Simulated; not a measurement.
# Hf_Al in AlN (P6_3mc), charge −1, part 2 of 2

How does the lattice of AlN (P6_3mc) respond to Hf_Al at charge −1, and which states lie at the filling edge? The model is a cell of 72 host atoms with 1 Al taken out and 1 Hf put in.

Plane-wave PAW DFT, r2SCAN; relaxation and single points of a defect supercell at fixed charge in a uniform background.

So far: The structure; Relaxation, r2SCAN.

## (2) Relaxation, r2SCAN (continued)

Level of this step: plane-wave PAW DFT, r2SCAN; relaxation of all atoms of a defect supercell at fixed charge in a uniform background; PAW set soft_1.

Relaxation path:

| step | energy less that of the first step (eV) | largest force component (eV/Å) |
| --- | --- | --- |
| 1 | 0.0000 | 5.1293 |
| 2 | -2.8811 | 1.6738 |
| 3 | -3.7305 | 1.7407 |
| 4 | -4.0200 | 0.7699 |
| 5 | -4.1675 | 0.4828 |
| 6 | -3.9478 | 2.3533 |
| 7 | -4.2924 | 0.4107 |
| 8 | -4.3206 | 0.5689 |
| 9 | -4.2846 | 0.9847 |
| 10 | -4.3449 | 0.0694 |
| 11 | -4.3468 | 0.0283 |
| 12 | -4.3472 | 0.0183 |

Relaxation steps 6, 9 were tried and not accepted.

The atoms that moved most (Å, from the sites as typed, ahead of the random displacement, the mean shift of all atoms taken out):

| atom | dx | dy | dz | length |
| --- | --- | --- | --- | --- |
| N43 | -0.084 | 0.175 | -0.171 | 0.259 |
| N35 | 0.104 | -0.156 | -0.171 | 0.254 |
| Al66 | 0.022 | -0.202 | 0.080 | 0.218 |
| Al58 | -0.159 | 0.123 | 0.073 | 0.214 |
| N11 | -0.156 | -0.086 | -0.014 | 0.179 |
| Hf34 | 0.142 | 0.084 | -0.063 | 0.177 |
| N40 | -0.038 | -0.029 | 0.153 | 0.160 |
| N67 | 0.106 | 0.064 | -0.089 | 0.152 |

The largest force component ends at 0.0183 eV/Å, within the tolerance of 0.02 eV/Å. The energy fell by 4.35 eV, counted from the randomly displaced start.

Neighbours of Hf34 at the end:

| atom | distance (Å) |
| --- | --- |
| N35 | 2.019 |
| N43 | 2.023 |
| N40 | 2.127 |
| N11 | 2.204 |
| Al66 | 2.803 |
| Al58 | 2.809 |
| N36 | 2.991 |
| Al41 | 3.088 |
| Al33 | 3.089 |
| Al45 | 3.096 |
| Al37 | 3.105 |
| Al9 | 3.142 |

## (3) Single point on the relaxed structure

The relaxed structure is kept and the sampling changed to a 2×2×2 shifted mesh. This run also reports how far each state near the gap is spread.

The sampling is now a 2×2×2 shifted mesh.

qm1.point/input.yaml reads:

```yaml
crystal:
  checkpoint: "../qm1.relax.run"
  host: checkpoint
total_charge: -1
basis:
  ecutwfc: 500
  xc_grid: 2
hamiltonian:
  xc: r2scan
  pseudopotentials: { kind: paw, paw: { folder: soft_1 } }
kpoints:
  mp_grid: { grid: [2, 2, 2], shift: [0.5, 0.5, 0.5] }
scf:
  occupations: { method: fermi_dirac, width: 0.01 }
  max_iter: 80
output:
  forces: true
  eigenvalues: true
  charged_corrections:
    epsilon: [4.49, 4.49, 4.72]
    static_epsilon: [8.15, 8.15, 9.65]
    defect_position: [0.444444, 0.555556, 0.499602]
  eigenstates: { localisation: true }
  populations: true
  band_densities: [{ bands: [v1, v1] }, { bands: [c1, c1] }]
  write_density: true
  write_potential: true
  volumetric_format: npy
  elf: true
checkpoint:
  read: "../qm1.relax.run"
  write: "../qm1.point.run"
  compress: false
  write_wavefunctions: false
  write_every: 100000
```

Launch:

```sh
$ dft run input.yaml --threads 4 --pin off --max-ram 7536MiB --backend cpu --events-out ev --progress --plain --runs-dir out
```

Numbers of over 12 decimals in the logs are rounded to 6 here.

What it wrote:

```text
[...]
crystal.checkpoint: the structure is that of <dir>, a `relax` run, at its step 12: its result, under r2scan at a charge of -1 e; 72 atoms read, 0 with a starting moment; crystal.structure_sha256 for this input is
[...]
Crystal: 72 atoms, lattice volume = 748.907 Å³
Basis set: ecut = 500 eV, 18913 PW (Γ), exchange–correlation on 144×144×150 points (8 copies of the dense FFT grid, shifted against one another)
Bands: 228, of which v1, the nominal top of the filled ones, is band 156 counted from 1 (155 counted from 0)
Symmetry: 1 space group operations
[...]
k-points: 4 of 8 (time reversal used)
[...]
Stability of the state it starts from, as read at its close in the unpolarized treatment: not read negative (Ritz values of 1 − χ₀K, real part plus size of imaginary part, from 1.1 to 1.8, by its mixing steps under no symmetry)
[...]
SCF iter   7: F=-48603.909616 eV  HF=-48603.909616 eV  |F-HF|=5.07e-9  |Δ(HF+E_count)|=   2.77e-8  Δρ=2.52e-6  dr2=3.33e-8  dr2_τ=5.98e-9  ethr=3.21e-11  ⟨swp⟩=13.5  Hψ=6660  notcnv=0
SCF 1 converged in 7 iterations: F = -48603.909616 eV  dr2 = 3.33e-8
[...]
SCF converged after 7 iterations
Free energy (F): -48603.909616 eV
[...]
Internal energy: -48603.909616 eV  (E = F + TS)
E sigma→0 (E₀):  -48603.909616 eV
Fermi energy:    12.005564 eV
[...]
--- Forces (eV/Å), atoms counted from 1 ---
  atom   1  Al     0.02972872    -0.01152126    -0.02615249
  atom   2  Al    -0.02764478     0.00325454    -0.02316366
  [... 6 atoms left out ...]
  atom   9  Al     0.02672792    -0.01986899    -0.03686197
  [... 1 atom left out ...]
  atom  11  N      0.00562067    -0.03954687     0.05398776
  [... 22 atoms left out ...]
  atom  34  Hf     0.04582182     0.02345088    -0.01770734
  atom  35  N     -0.01995444     0.01170099     0.07553214
  atom  36  N     -0.04035244     0.03022771     0.03104209
  [... 3 atoms left out ...]
  atom  40  N     -0.03299712     0.01861801    -0.03983425
  [... 2 atoms left out ...]
  atom  43  N     -0.00586452    -0.07079126    -0.00104346
  [... 1 atom left out ...]
  atom  45  Al     0.01769149     0.02231558     0.00347001
  [... 12 atoms left out ...]
  atom  58  Al     0.00333881    -0.00057126     0.00618106
  [... 7 atoms left out ...]
  atom  66  Al     0.03912768     0.02082644    -0.03592551
  [... 6 atoms left out ...]
  max |Σ_I F_I| component: 1.16e-2 eV/Å
[...]
F Makov-Payne    = n/a  (the rows are of the electrons' constant alone; dft place-levels tells what screens the charge)
[...]
--- Band table (eV) ---
[...]
[... further k-points left out ...]
--- Löwdin populations: 72 sites ---
  site symbol       q [e]
     0     Al      1.8679
     1     Al      1.8925
  [... 6 atoms left out ...]
     8     Al      1.8892
  [... 1 atom left out ...]
    10      N      6.0600
  [... 22 atoms left out ...]
    33     Hf     24.9782
    34      N      5.9568
    35      N      6.0592
  [... 3 atoms left out ...]
    39      N      5.9821
  [... 2 atoms left out ...]
    42      N      5.9594
  [... 1 atom left out ...]
    44     Al      1.8915
  [... 12 atoms left out ...]
    57     Al      2.0877
  [... 7 atoms left out ...]
    65     Al      2.0917
  [... 6 atoms left out ...]
  spilling = 0.008138 (of n_electrons = 312.000000)
--- Band densities, each state counted as filled ---
  window                                       electrons  max residual (eV)  cut levels
  bands: [v1, v1]                               2.000000            7.5e-10           0
  bands: [c1, c1]                               2.000000             2.0e-4           0
```

It took 99 s on 4 threads of Arm Neoverse V1, shared host; peak memory 4.2 GiB.

In the SCF lines HF is the Harris–Foulkes energy and dr2 the Hartree energy of the density residual, in eV; the loop may stop once dr2 is under the threshold and the program's other checks hold. Hψ counts applications of the Hamiltonian.

Under r2SCAN at a 2×2×2 shifted mesh the largest force component on this structure is 0.08 eV/Å.

From eigenstates.tsv, first k-point; energies on the run's zero. The participation number counts the atoms that a state is spread over, of 72; bands count from 0.

| spin | band | energy (eV) | occupation | participation | largest share on | share |
| --- | --- | --- | --- | --- | --- | --- |
| both | 150 | 6.883 | 2.00 | 38.2 | N59 | 0.06 |
| both | 151 | 6.952 | 2.00 | 32.2 | N67 | 0.08 |
| both | 152 | 7.015 | 2.00 | 29.3 | N51 | 0.09 |
| both | 153 | 7.103 | 2.00 | 25.9 | N59 | 0.11 |
| both | 154 | 7.238 | 2.00 | 14.7 | N43 | 0.13 |
| both | 155 | 11.492 | 2.00 | 8.9 | Hf34 | 0.24 |
| both | 156 | 12.565 | 0.00 | 7.9 | Hf34 | 0.33 |
| both | 157 | 12.667 | 0.00 | 7.8 | Hf34 | 0.33 |
| both | 158 | 12.933 | 0.00 | 6.8 | Hf34 | 0.36 |
| both | 159 | 13.152 | 0.00 | 25.3 | Hf34 | 0.16 |
| both | 160 | 13.302 | 0.00 | 59.6 | Hf34 | 0.04 |

Under r2SCAN at the first k-point of a 2×2×2 shifted mesh, the highest filled state is spread over 9 of 72 atoms, and the lowest empty one, 1.07 eV above it, is spread over 8 of 72 atoms.

Valence electrons by atom (Löwdin), nearest atoms first, with the excess over far atoms of the same element, which can also hold differences between inequivalent host sites (the log counts sites from 0):

| atom | distance from the centre (Å) | electrons | excess |
| --- | --- | --- | --- |
| Hf34 | 0.18 | 24.978 | - |
| N11 | 2.06 | 6.060 | -0.017 |
| N40 | 2.06 | 5.982 | -0.095 |
| N43 | 2.11 | 5.959 | -0.118 |
| N35 | 2.11 | 5.957 | -0.120 |
| Al66 | 2.95 | 2.092 | 0.219 |
| Al58 | 2.96 | 2.088 | 0.215 |
| N36 | 3.04 | 6.059 | -0.018 |

Smooth density of the highest filled band in the ac plane at fractional y = 0.556, through the centre, with atoms of Al and N and Hf within 0.45 Å of it.

Ten even steps from '0' (0.00 Å⁻³) to '9' (0.20 Å⁻³), each cell a mean:
```
00000000000000000000000000
00000000000000000000000000
00000000000000000000000000
00000000000000000000000000
00000000000000000000000000
00000000000000000000010000
00000000001021000001110000
00000000000020000003500000
00000000000000111100200000
00000000000100244310000000
00000000000111466520000000
00000000002220244420000000
00000000029843001100000000
00000000014202000000000000
00000000000000000000000000
00000000000000000000000000
00000000000000000000000000
00000000000000000000000000
00000000000000000000000000
00000000000000000000000000
00000000000000000000000000
00000000000000000000000000
00000000000000000000000000
00000000000000000000000000
```
Columns run along a (9.3 Å), rows up along c (10.0 Å). Atoms in or near the plane, at fractional coordinates: Al at (0.10, 0.50), N at (0.11, 0.19), Al at (0.11, 0.00), N at (0.11, 0.69), Hf at (0.47, 0.49), N at (0.44, 0.19), Al at (0.44, 0.00), N at (0.44, 0.71), Al at (0.77, 0.51), N at (0.78, 0.19), Al at (0.78, 0.00), N at (0.78, 0.70).

Smooth density of the lowest empty band in the ac plane at fractional y = 0.556, through the centre, with atoms of Al and N and Hf within 0.45 Å of it.

Values in Å⁻³, 13 rows by 16 columns, each cell a mean:
```
0.00 0.00 0.00 0.00 0.00 0.00 0.00 0.00 0.00 0.00 0.00 0.00 0.00 0.00 0.00 0.00
0.00 0.00 0.00 0.00 0.00 0.00 0.00 0.00 0.00 0.00 0.00 0.00 0.00 0.00 0.00 0.00
0.00 0.00 0.00 0.00 0.01 0.01 0.00 0.00 0.01 0.01 0.00 0.00 0.00 0.00 0.00 0.00
0.00 0.00 0.00 0.00 0.00 0.01 0.02 0.02 0.01 0.01 0.00 0.00 0.00 0.00 0.00 0.00
0.00 0.00 0.00 0.00 0.00 0.01 0.01 0.00 0.01 0.01 0.00 0.00 0.00 0.00 0.00 0.00
0.00 0.00 0.00 0.00 0.01 0.06 0.13 0.05 0.09 0.02 0.01 0.00 0.00 0.00 0.00 0.00
0.00 0.00 0.00 0.00 0.01 0.03 0.10 0.09 0.08 0.02 0.01 0.00 0.00 0.00 0.00 0.00
0.00 0.00 0.00 0.00 0.00 0.02 0.09 0.05 0.07 0.04 0.01 0.00 0.00 0.00 0.00 0.00
0.00 0.00 0.00 0.00 0.00 0.01 0.02 0.01 0.01 0.01 0.01 0.00 0.00 0.00 0.00 0.00
0.00 0.00 0.00 0.00 0.00 0.00 0.00 0.00 0.00 0.01 0.01 0.00 0.00 0.00 0.00 0.00
0.00 0.00 0.00 0.00 0.00 0.00 0.01 0.01 0.00 0.00 0.00 0.00 0.00 0.00 0.00 0.00
0.00 0.00 0.00 0.00 0.00 0.00 0.00 0.00 0.00 0.00 0.00 0.00 0.00 0.00 0.00 0.00
0.00 0.00 0.00 0.00 0.00 0.00 0.00 0.00 0.00 0.00 0.00 0.00 0.00 0.00 0.00 0.00
```
Columns run along a (9.3 Å), rows up along c (10.0 Å). Atoms in or near the plane, at fractional coordinates: Al at (0.10, 0.50), N at (0.11, 0.19), Al at (0.11, 0.00), N at (0.11, 0.69), Hf at (0.47, 0.49), N at (0.44, 0.19), Al at (0.44, 0.00), N at (0.44, 0.71), Al at (0.77, 0.51), N at (0.78, 0.19), Al at (0.78, 0.00), N at (0.78, 0.70).

Valence density in the ac plane at fractional y = 0.556, through the centre, with atoms of Al and N and Hf within 0.45 Å of it. It is the smooth field of the valence electrons, not physical close to the nuclei.

Values in e/Å³, 13 rows by 16 columns, each cell a mean:
```
 0  0  0  0  0  0  0  0  0  0  0  0  0  0  0  0
 0  0  0  0  0  0  0  0  0  0  0  0  0  0  0  0
 0  0  0  0  0  0  1  1  0  0  0  0  1  0  0  0
 1  2  2  1  0  1  2  3  1  0  0  1  3  2  0  0
 1  2  2  0  0  0  1  2  1  0  0  1  2  1  0  0
 0  0  0  0  0  0  1  5  2  0  0  0  0  0  0  0
 0  0  0  0  0  0  7 34  9  0  0  0  0  0  0  0
 0  0  0  0  0  0  1  3  1  0  0  0  0  0  0  0
 0  0  0  0  0  0  0  0  0  0  0  0  0  0  0  0
 0  1  1  0  0  0  1  1  1  0  0  1  1  1  0  0
 1  3  3  1  0  0  2  3  1  0  0  1  3  2  0  0
 0  1  1  0  0  0  1  1  0  0  0  0  1  1  0  0
 0  0  0  0  0  0  0  0  0  0  0  0  0  0  0  0
```
Columns run along a (9.3 Å), rows up along c (10.0 Å). Atoms in or near the plane, at fractional coordinates: Al at (0.10, 0.50), N at (0.11, 0.19), Al at (0.11, 0.00), N at (0.11, 0.69), Hf at (0.47, 0.49), N at (0.44, 0.19), Al at (0.44, 0.00), N at (0.44, 0.71), Al at (0.77, 0.51), N at (0.78, 0.19), Al at (0.78, 0.00), N at (0.78, 0.70).

From the caveats of place-levels on the r2SCAN run of this state at a 2×2×2 shifted mesh, each cut to its opening words:

- charge −1: its displacements don't fall off away from the defect: farther atoms stand 0.03 Å off the host's places

## (4) Outcome

- charge: −1
- total moment: none, the run has no spin polarisation
- energy gained in the first finished relaxation of this state as set up: 4.35 eV, from the randomly displaced start
- largest displacement from the ideal sites: 0.26 Å
- neighbours of Hf34: N 2.02, N 2.02, N 2.13, N 2.20, Al 2.80, Al 2.81 Å
- move of Hf34 off its site: 0.18 Å
- highest filled state at the first k-point: spread over 9 of 72 atoms
- lowest empty state at the first k-point: 1.07 eV above it, spread over 8 of 72 atoms

In words: At charge −1 the cell relaxes by 4.35 eV from its start (a figure that depends in part on that start) in its first finished relaxation; after the last one (r2SCAN) atoms stand up to 0.26 Å from the ideal sites; at the first k-point the highest filled state is spread over 9 of 72 atoms and the lowest empty one lies 1.07 eV above it. place-levels (r2SCAN) holds charge −1 at 0 μB, and puts (0/−1) at 5.04 eV above the valence top, with a gap of 4.88 eV. The energy fell by 4.347 eV from the randomly displaced start; against the sites as typed, N43 ends farthest off, by 0.26 Å, once the mean shift is taken out. Against a neutral run at the same places, place-levels reads the difference in charge as narrow (1.33 Å where it is widest against the cell, wide from 1.40 Å); the carrier so read can be that of either run. What this leaves open: r2SCAN makes the gap too small and tends to spread out bound carriers; spin–orbit coupling, which can matter with heavy atoms, is left out.

[Logs are printed without paths, hosts, clocks, repeated set-up lines and the standing remarks that a program may print on its own settings, such as how far it seeks lower states.]

[Hosts, paths, dates, database ids (printed as entryN), source tags and the programs' standing remarks are cut or masked in the printed files.]

[A defect's name tells the site on which it was built; relaxed atoms can leave that site.]

[For some hosts the program warned that the k-mesh of the response run may be too coarse for force constants and the static dielectric constant; such warnings are not shown here.]
